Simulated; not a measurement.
# A breaking trace: apex to apex contact, between Pd (111) faces with pyramids, part 2 of 3

Aim: conductance and force as the electrodes are drawn apart.

The experiment to be reproduced. The histogram of clean palladium break junctions peaks at about 1.8 G0 for a one-atom contact (Csonka et al., Phys. Rev. Lett. (2004), arXiv:cond-mat/0404538).

DFT PBE, plane waves, PAW; relaxation of a junction, electrodes held but for their tips (the session's first sound run).

So far, conductance of the junction (G₀): step 3 (transmission between the leads, displacement 0 Å) 2.15; step 5 (displacement 0.3 Å) 2.04.

## (7) The open system, displacement 0.6 Å

This step: DFT PBE, plane waves, PAW; transmission of a junction between electrodes.

input.yaml

```yaml
crystal:
  lattice:
    - [8.3580021536, 0.0, 0.0]
    - [4.1790010768, 7.2382421899, 0.0]
    - [0.0, 0.0, 23.2617747831]
  atoms:
    - { symbol: Pd, position: [0.722222222, 0.722222222, 4.0e-10] }
    - { symbol: Pd, position: [0.722222222, 0.055555556, 4.0e-10] }
    - { symbol: Pd, position: [0.722222222, 0.388888889, 4.0e-10] }
    - { symbol: Pd, position: [0.055555556, 0.722222222, 4.0e-10] }
    - { symbol: Pd, position: [0.0555555557, 0.0555555557, 4.0e-10] }
    - { symbol: Pd, position: [0.0555555557, 0.3888888887, 4.0e-10] }
    - { symbol: Pd, position: [0.388888889, 0.722222222, 4.0e-10] }
    - { symbol: Pd, position: [0.3888888887, 0.0555555557, 4.0e-10] }
[... 50 atom lines left out ...]
    - { symbol: Pd, position: [0.944444444, 0.277777778, 0.9022103824] }
    - { symbol: Pd, position: [0.277777778, 0.611111111, 0.9022103824] }
    - { symbol: Pd, position: [0.277777778, 0.944444444, 0.9022103824] }
    - { symbol: Pd, position: [0.277777778, 0.277777778, 0.9022103824] }
kpoints:
  mp_grid: { grid: [4, 4, 1] }
scf:
  occupations: { method: fermi_dirac, width: 0.1 }
hamiltonian:
  xc: pbe
output:
  transmission:
    leads: [[53, 0]]
    e_range: [-0.42, 0.42]
    de: 0.035
    kmesh: [4, 4]
  write_potential: true
  write_density: true
  volumetric_format: npy
```

Run with:

```console
$ dft run input.yaml --threads 16 --pin off --max-ram 61440MiB --backend cuda --events-out ev --progress --plain --runs-dir out --max-vram 78GiB
```

Run time: 1.8 min. Hardware: 1 × NVIDIA GB200 with 16 threads of Arm Neoverse V2, shared host; peak memory 6.1 GiB.

The transmission, one spin by energy, zero at the Fermi level:

energy (eV), transmission, one spin and a bar from the least value:
```
   -0.420       0.51 
   -0.385       0.57 #
   -0.350       0.66 ###
   -0.315       0.82 ######
   -0.245       1.18 ##############
   -0.210       1.45 ####################
   -0.175       1.42 ###################
   -0.140       1.51 #####################
   -0.105       1.66 ########################
   -0.070       1.87 #############################
   -0.035       1.94 ##############################
    0.000       1.55 ######################
    0.035       1.15 ##############
    0.070       1.04 ###########
    0.105       1.03 ###########
    0.140       0.87 ########
    0.175       0.80 ######
    0.210       0.78 ######
    0.245       0.77 #####
    0.315       0.75 #####
    0.350       0.75 #####
    0.385       0.74 #####
    0.420       0.73 ####
```

The conductance is 1.51 G₀. The conductance is 0.74 times that of the last run that gave one. The lead's Hamiltonian steps by 58.8 meV, which the program calls too much for a lead. The largest term of the program's error estimate is 95 %, from band edges of the leads and from resonances.

## (8) Relaxation of the scattering region, displacement 0.9 Å

This step: DFT PBE, plane waves, PAW; relaxation of a junction, electrodes held but for their tips.

The electrodes are moved to a displacement of 0.9 Å, starting from the last relaxed geometry, with the added length put in thirds behind each tip atom and into one gap between the tips; the free atoms then relax.

The cell differs from the one that the last finished run ended in (c 23.262 → 23.562 Å).

input.yaml

```yaml
crystal:
  lattice:
    - [8.3580021536, 0.0, 0.0]
    - [4.1790010768, 7.2382421899, 0.0]
    - [0.0, 0.0, 23.5617747831]
  atoms:
    - { symbol: Pd, position: [0.722222222, 0.722222222, 0.0] }
    - { symbol: Pd, position: [0.722222222, 0.055555556, 0.0] }
    - { symbol: Pd, position: [0.722222222, 0.388888889, 0.0] }
    - { symbol: Pd, position: [0.055555556, 0.722222222, 0.0] }
    - { symbol: Pd, position: [0.055555556, 0.055555556, 0.0] }
    - { symbol: Pd, position: [0.055555556, 0.388888889, 0.0] }
    - { symbol: Pd, position: [0.388888889, 0.722222222, 0.0] }
    - { symbol: Pd, position: [0.388888889, 0.055555556, 0.0] }
[... 50 atom lines left out ...]
    - { symbol: Pd, position: [0.944444444, 0.277777778, 0.903455487] }
    - { symbol: Pd, position: [0.277777778, 0.611111111, 0.903455487] }
    - { symbol: Pd, position: [0.277777778, 0.944444444, 0.903455487] }
    - { symbol: Pd, position: [0.277777778, 0.277777778, 0.903455487] }
kpoints:
  mp_grid: { grid: [2, 2, 1] }
scf:
  occupations: { method: fermi_dirac, width: 0.1 }
hamiltonian:
  xc: pbe
relax:
  constraints:
    - { sites: [0, 1, 2, 3, 4, 5, 6, 7, 8, 9, 10, 11, 12, 13, 14, 15, 16, 17, 18, 19, 20, 21, 22, 23, 24, 25, 26, 35, 36, 37, 38, 39, 40, 41, 42, 43, 44, 45, 46, 47, 48, 49, 50, 51, 52, 53, 54, 55, 56, 57, 58, 59, 60, 61] }
  f_tol: 0.05
  max_steps: 45
```

Wall time 4.5 s (1 × NVIDIA GB200 with 16 threads); peak memory 1.5 GiB.

Relaxation path:

```
step  energy less that of the first step (eV)  largest force component (eV/Å)
   1                                   0.0000                          0.6215
   2                                  -0.0939                          0.1032
   3                                  -0.1030                          0.0808
   4                                  -0.1041                          0.0094
```

The run keeps the 12 symmetry operations that it works with, so distortions that break them were not tested.

The atoms that moved most (Å):

```
atom      dx      dy      dz  length
Pd31   0.000   0.000  -0.167   0.167
Pd32   0.000   0.000   0.167   0.167
Pd30   0.000   0.011  -0.020   0.023
Pd29   0.010  -0.006  -0.020   0.023
Pd28  -0.010  -0.006  -0.020   0.023
Pd33   0.010   0.006   0.020   0.023
Pd34  -0.010   0.006   0.020   0.023
Pd35   0.000  -0.011   0.020   0.023
```

The largest force component on a free atom ends at 0.009 eV/Å, under the limit of 0.05. The apex atoms end 3.73 Å apart.

## (9) The open system, displacement 0.9 Å

This step: DFT PBE, plane waves, PAW; transmission of a junction between electrodes.

input.yaml

```yaml
crystal:
  lattice:
    - [8.3580021536, 0.0, 0.0]
    - [4.1790010768, 7.2382421899, 0.0]
    - [0.0, 0.0, 23.5617747831]
  atoms:
    - { symbol: Pd, position: [0.722222222, 0.722222222, 4.0e-10] }
    - { symbol: Pd, position: [0.722222222, 0.055555556, 4.0e-10] }
    - { symbol: Pd, position: [0.722222222, 0.388888889, 4.0e-10] }
    - { symbol: Pd, position: [0.055555556, 0.722222222, 4.0e-10] }
    - { symbol: Pd, position: [0.0555555557, 0.0555555557, 4.0e-10] }
    - { symbol: Pd, position: [0.0555555557, 0.3888888887, 4.0e-10] }
    - { symbol: Pd, position: [0.388888889, 0.722222222, 4.0e-10] }
    - { symbol: Pd, position: [0.3888888887, 0.0555555557, 4.0e-10] }
[... 50 atom lines left out ...]
    - { symbol: Pd, position: [0.944444444, 0.277777778, 0.9034554874] }
    - { symbol: Pd, position: [0.277777778, 0.611111111, 0.9034554874] }
    - { symbol: Pd, position: [0.277777778, 0.944444444, 0.9034554874] }
    - { symbol: Pd, position: [0.277777778, 0.277777778, 0.9034554874] }
kpoints:
  mp_grid: { grid: [4, 4, 1] }
scf:
  occupations: { method: fermi_dirac, width: 0.1 }
hamiltonian:
  xc: pbe
output:
  transmission:
    leads: [[53, 0]]
    e_range: [-0.42, 0.42]
    de: 0.035
    kmesh: [4, 4]
  write_potential: true
  write_density: true
  volumetric_format: npy
```

The job ended after 1.7 min (1 × NVIDIA GB200 with 16 threads; peak memory 6.5 GiB).

Table of transmission, one spin by energy, zero at the Fermi level:

```
energy (eV)  transmission, one spin
     -0.420                   0.212
     -0.385                   0.241
     -0.350                   0.279
     -0.315                   0.338
     -0.280                   0.455
     -0.245                   0.479
     -0.210                   0.626
     -0.175                   0.554
     -0.140                   0.599
     -0.105                   0.632
     -0.070                   0.772
     -0.035                   0.837
      0.000                   0.745
      0.035                   0.602
      0.070                   0.593
      0.105                   0.622
      0.140                   0.583
      0.175                   0.550
      0.210                   0.544
      0.245                   0.538
      0.280                   0.536
      0.315                   0.531
      0.350                   0.525
      0.385                   0.517
      0.420                   0.508
```

The conductance is 0.724 G₀. The conductance is 0.48 times that of the last run that gave one. The lead's Hamiltonian steps by 59.1 meV, which the program calls too much for a lead. The largest term of the program's error estimate is 91 %, from band edges of the leads and from resonances.

## (10) Relaxation of the scattering region, displacement 1.2 Å

This step: DFT PBE, plane waves, PAW; relaxation of a junction, electrodes held but for their tips.

The electrodes are moved to a displacement of 1.2 Å, starting from the last relaxed geometry, with the added length put in thirds behind each tip atom and into one gap between the tips; the free atoms then relax.

The cell differs from the one that the last finished run ended in (c 23.562 → 23.862 Å).

input.yaml

```yaml
crystal:
  lattice:
    - [8.3580021536, 0.0, 0.0]
    - [4.1790010768, 7.2382421899, 0.0]
    - [0.0, 0.0, 23.8617747831]
  atoms:
    - { symbol: Pd, position: [0.722222222, 0.722222222, 0.0] }
    - { symbol: Pd, position: [0.722222222, 0.055555556, 0.0] }
    - { symbol: Pd, position: [0.722222222, 0.388888889, 0.0] }
    - { symbol: Pd, position: [0.055555556, 0.722222222, 0.0] }
    - { symbol: Pd, position: [0.055555556, 0.055555556, 0.0] }
    - { symbol: Pd, position: [0.055555556, 0.388888889, 0.0] }
    - { symbol: Pd, position: [0.388888889, 0.722222222, 0.0] }
    - { symbol: Pd, position: [0.388888889, 0.055555556, 0.0] }
[... 50 atom lines left out ...]
    - { symbol: Pd, position: [0.944444444, 0.277777778, 0.904669284] }
    - { symbol: Pd, position: [0.277777778, 0.611111111, 0.904669284] }
    - { symbol: Pd, position: [0.277777778, 0.944444444, 0.904669284] }
    - { symbol: Pd, position: [0.277777778, 0.277777778, 0.904669284] }
kpoints:
  mp_grid: { grid: [2, 2, 1] }
scf:
  occupations: { method: fermi_dirac, width: 0.1 }
hamiltonian:
  xc: pbe
relax:
  constraints:
    - { sites: [0, 1, 2, 3, 4, 5, 6, 7, 8, 9, 10, 11, 12, 13, 14, 15, 16, 17, 18, 19, 20, 21, 22, 23, 24, 25, 26, 35, 36, 37, 38, 39, 40, 41, 42, 43, 44, 45, 46, 47, 48, 49, 50, 51, 52, 53, 54, 55, 56, 57, 58, 59, 60, 61] }
  f_tol: 0.05
  max_steps: 45
```

The job ended after 3.8 s (1 × NVIDIA GB200 with 16 threads; peak memory 1.5 GiB; 8.4 s of CPU time).

The largest force component on a free atom ends at 0.013 eV/Å, under the limit of 0.05. The apex atoms end 4.09 Å apart.

## (11) Transmission, displacement 1.2 Å

This step: DFT PBE, plane waves, PAW; transmission of a junction between electrodes.

input.yaml

```yaml
crystal:
  lattice:
    - [8.3580021536, 0.0, 0.0]
    - [4.1790010768, 7.2382421899, 0.0]
    - [0.0, 0.0, 23.8617747831]
  atoms:
    - { symbol: Pd, position: [0.722222222, 0.722222222, 3.0e-10] }
    - { symbol: Pd, position: [0.722222222, 0.055555556, 3.0e-10] }
    - { symbol: Pd, position: [0.722222222, 0.388888889, 3.0e-10] }
    - { symbol: Pd, position: [0.055555556, 0.722222222, 3.0e-10] }
    - { symbol: Pd, position: [0.0555555557, 0.0555555557, 3.0e-10] }
    - { symbol: Pd, position: [0.0555555557, 0.3888888887, 3.0e-10] }
    - { symbol: Pd, position: [0.388888889, 0.722222222, 3.0e-10] }
    - { symbol: Pd, position: [0.3888888887, 0.0555555557, 3.0e-10] }
[... 50 atom lines left out ...]
    - { symbol: Pd, position: [0.944444444, 0.277777778, 0.9046692843] }
    - { symbol: Pd, position: [0.277777778, 0.611111111, 0.9046692843] }
    - { symbol: Pd, position: [0.277777778, 0.944444444, 0.9046692843] }
    - { symbol: Pd, position: [0.277777778, 0.277777778, 0.9046692843] }
kpoints:
  mp_grid: { grid: [4, 4, 1] }
scf:
  occupations: { method: fermi_dirac, width: 0.1 }
hamiltonian:
  xc: pbe
output:
  transmission:
    leads: [[53, 0]]
    e_range: [-0.42, 0.42]
    de: 0.035
    kmesh: [4, 4]
  write_potential: true
  write_density: true
  volumetric_format: npy
```

The job ended after 1.7 min (1 × NVIDIA GB200 with 16 threads; peak memory 6.5 GiB).

Table of transmission, one spin by energy, zero at the Fermi level:

```
energy (eV)  transmission, one spin
     -0.420                   0.101
     -0.385                   0.116
     -0.350                   0.134
     -0.315                   0.160
     -0.280                   0.211
     -0.245                   0.213
     -0.210                   0.286
     -0.175                   0.238
     -0.140                   0.256
     -0.105                   0.260
     -0.070                   0.314
     -0.035                   0.342
      0.000                   0.354
      0.035                   0.325
      0.070                   0.332
      0.105                   0.354
      0.140                   0.355
      0.175                   0.346
      0.210                   0.345
      0.245                   0.344
      0.280                   0.345
      0.315                   0.343
      0.350                   0.339
      0.385                   0.335
      0.420                   0.328
```

The conductance is 0.338 G₀. The conductance is 0.47 times that of the last run that gave one. The lead's Hamiltonian steps by 59.1 meV, which the program calls too much for a lead. The largest term of the program's error estimate is 120 %, from band edges of the leads and from resonances.

## (12) Relaxing the junction, displacement 1.5 Å

This step: DFT PBE, plane waves, PAW; relaxation of a junction, electrodes held but for their tips.

The electrodes are moved to a displacement of 1.5 Å, starting from the last relaxed geometry, with the added length put in thirds behind each tip atom and into one gap between the tips; the free atoms then relax.

The cell differs from the one that the last finished run ended in (c 23.862 → 24.162 Å).

input.yaml

```yaml
crystal:
  lattice:
    - [8.3580021536, 0.0, 0.0]
    - [4.1790010768, 7.2382421899, 0.0]
    - [0.0, 0.0, 24.1617747831]
  atoms:
    - { symbol: Pd, position: [0.722222222, 0.722222222, 0.0] }
    - { symbol: Pd, position: [0.722222222, 0.055555556, 0.0] }
    - { symbol: Pd, position: [0.722222222, 0.388888889, 0.0] }
    - { symbol: Pd, position: [0.055555556, 0.722222222, 0.0] }
    - { symbol: Pd, position: [0.055555556, 0.055555556, 0.0] }
    - { symbol: Pd, position: [0.055555556, 0.388888889, 0.0] }
    - { symbol: Pd, position: [0.388888889, 0.722222222, 0.0] }
    - { symbol: Pd, position: [0.388888889, 0.055555556, 0.0] }
[... 50 atom lines left out ...]
    - { symbol: Pd, position: [0.944444444, 0.277777778, 0.90585294] }
    - { symbol: Pd, position: [0.277777778, 0.611111111, 0.90585294] }
    - { symbol: Pd, position: [0.277777778, 0.944444444, 0.90585294] }
    - { symbol: Pd, position: [0.277777778, 0.277777778, 0.90585294] }
kpoints:
  mp_grid: { grid: [2, 2, 1] }
scf:
  occupations: { method: fermi_dirac, width: 0.1 }
hamiltonian:
  xc: pbe
relax:
  constraints:
    - { sites: [0, 1, 2, 3, 4, 5, 6, 7, 8, 9, 10, 11, 12, 13, 14, 15, 16, 17, 18, 19, 20, 21, 22, 23, 24, 25, 26, 35, 36, 37, 38, 39, 40, 41, 42, 43, 44, 45, 46, 47, 48, 49, 50, 51, 52, 53, 54, 55, 56, 57, 58, 59, 60, 61] }
  f_tol: 0.05
  max_steps: 45
```

Elapsed: 5.8 s, on 1 × NVIDIA GB200 with 16 threads; peak memory 1.6 GiB.

The largest force component on a free atom ends at 0.015 eV/Å, under the limit of 0.05. The apex atoms end 4.42 Å apart.

## (13) Transmission between the leads, displacement 1.5 Å

This step: DFT PBE, plane waves, PAW; transmission of a junction between electrodes.

input.yaml

```yaml
crystal:
  lattice:
    - [8.3580021536, 0.0, 0.0]
    - [4.1790010768, 7.2382421899, 0.0]
    - [0.0, 0.0, 24.1617747831]
  atoms:
    - { symbol: Pd, position: [0.722222222, 0.722222222, 0.0] }
    - { symbol: Pd, position: [0.722222222, 0.055555556, 0.0] }
    - { symbol: Pd, position: [0.722222222, 0.388888889, 0.0] }
    - { symbol: Pd, position: [0.055555556, 0.722222222, 0.0] }
    - { symbol: Pd, position: [0.0555555557, 0.0555555557, 0.0] }
    - { symbol: Pd, position: [0.0555555557, 0.3888888887, 0.0] }
    - { symbol: Pd, position: [0.388888889, 0.722222222, 0.0] }
    - { symbol: Pd, position: [0.3888888887, 0.0555555557, 0.0] }
[... 50 atom lines left out ...]
    - { symbol: Pd, position: [0.944444444, 0.277777778, 0.90585294] }
    - { symbol: Pd, position: [0.277777778, 0.611111111, 0.90585294] }
    - { symbol: Pd, position: [0.277777778, 0.944444444, 0.90585294] }
    - { symbol: Pd, position: [0.277777778, 0.277777778, 0.90585294] }
kpoints:
  mp_grid: { grid: [4, 4, 1] }
scf:
  occupations: { method: fermi_dirac, width: 0.1 }
hamiltonian:
  xc: pbe
output:
  transmission:
    leads: [[53, 0]]
    e_range: [-0.42, 0.42]
    de: 0.035
    kmesh: [4, 4]
  write_potential: true
  write_density: true
  volumetric_format: npy
```

It took 1.7 min on 1 × NVIDIA GB200 with 16 threads; peak memory 6.3 GiB; 16 min of CPU time.

The conductance is 0.165 G₀. The conductance is 0.49 times that of the last run that gave one. The lead's Hamiltonian steps by 59.1 meV, which the program calls too much for a lead. The largest term of the program's error estimate is 69 %, from band edges of the leads and from resonances.

## (14) Relaxing the junction, displacement 1.9 Å

This step: DFT PBE, plane waves, PAW; relaxation of a junction, electrodes held but for their tips.

The electrodes are moved to a displacement of 1.9 Å, starting from the last relaxed geometry, with the added length put in thirds behind each tip atom and into one gap between the tips; the free atoms then relax.

The cell differs from the one that the last finished run ended in (c 24.162 → 24.562 Å).

input.yaml

```yaml
crystal:
  lattice:
    - [8.3580021536, 0.0, 0.0]
    - [4.1790010768, 7.2382421899, 0.0]
    - [0.0, 0.0, 24.5617747831]
  atoms:
    - { symbol: Pd, position: [0.722222222, 0.722222222, 0.0] }
    - { symbol: Pd, position: [0.722222222, 0.055555556, 0.0] }
    - { symbol: Pd, position: [0.722222222, 0.388888889, 0.0] }
    - { symbol: Pd, position: [0.055555556, 0.722222222, 0.0] }
    - { symbol: Pd, position: [0.055555556, 0.055555556, 0.0] }
    - { symbol: Pd, position: [0.055555556, 0.388888889, 0.0] }
    - { symbol: Pd, position: [0.388888889, 0.722222222, 0.0] }
    - { symbol: Pd, position: [0.388888889, 0.055555556, 0.0] }
[... 50 atom lines left out ...]
    - { symbol: Pd, position: [0.944444444, 0.277777778, 0.907386169] }
    - { symbol: Pd, position: [0.277777778, 0.611111111, 0.907386169] }
    - { symbol: Pd, position: [0.277777778, 0.944444444, 0.907386169] }
    - { symbol: Pd, position: [0.277777778, 0.277777778, 0.907386169] }
kpoints:
  mp_grid: { grid: [2, 2, 1] }
scf:
  occupations: { method: fermi_dirac, width: 0.1 }
hamiltonian:
  xc: pbe
relax:
  constraints:
    - { sites: [0, 1, 2, 3, 4, 5, 6, 7, 8, 9, 10, 11, 12, 13, 14, 15, 16, 17, 18, 19, 20, 21, 22, 23, 24, 25, 26, 35, 36, 37, 38, 39, 40, 41, 42, 43, 44, 45, 46, 47, 48, 49, 50, 51, 52, 53, 54, 55, 56, 57, 58, 59, 60, 61] }
  f_tol: 0.05
  max_steps: 45
```

Run time: 3.5 s. Hardware: 1 × NVIDIA GB200 with 16 threads; peak memory 1.6 GiB.

The largest force component on a free atom ends at 0.016 eV/Å, under the limit of 0.05. The apex atoms end 4.84 Å apart.

(Continued in part 3 of 3.)

[Logs are printed without paths, hosts, clocks, repeated set-up lines and the standing remarks that a program may print on its own settings, such as how far it seeks lower states.]

[Hosts, paths, dates, database ids (printed as entryN), source tags and the programs' standing remarks are cut or masked in the printed files.]
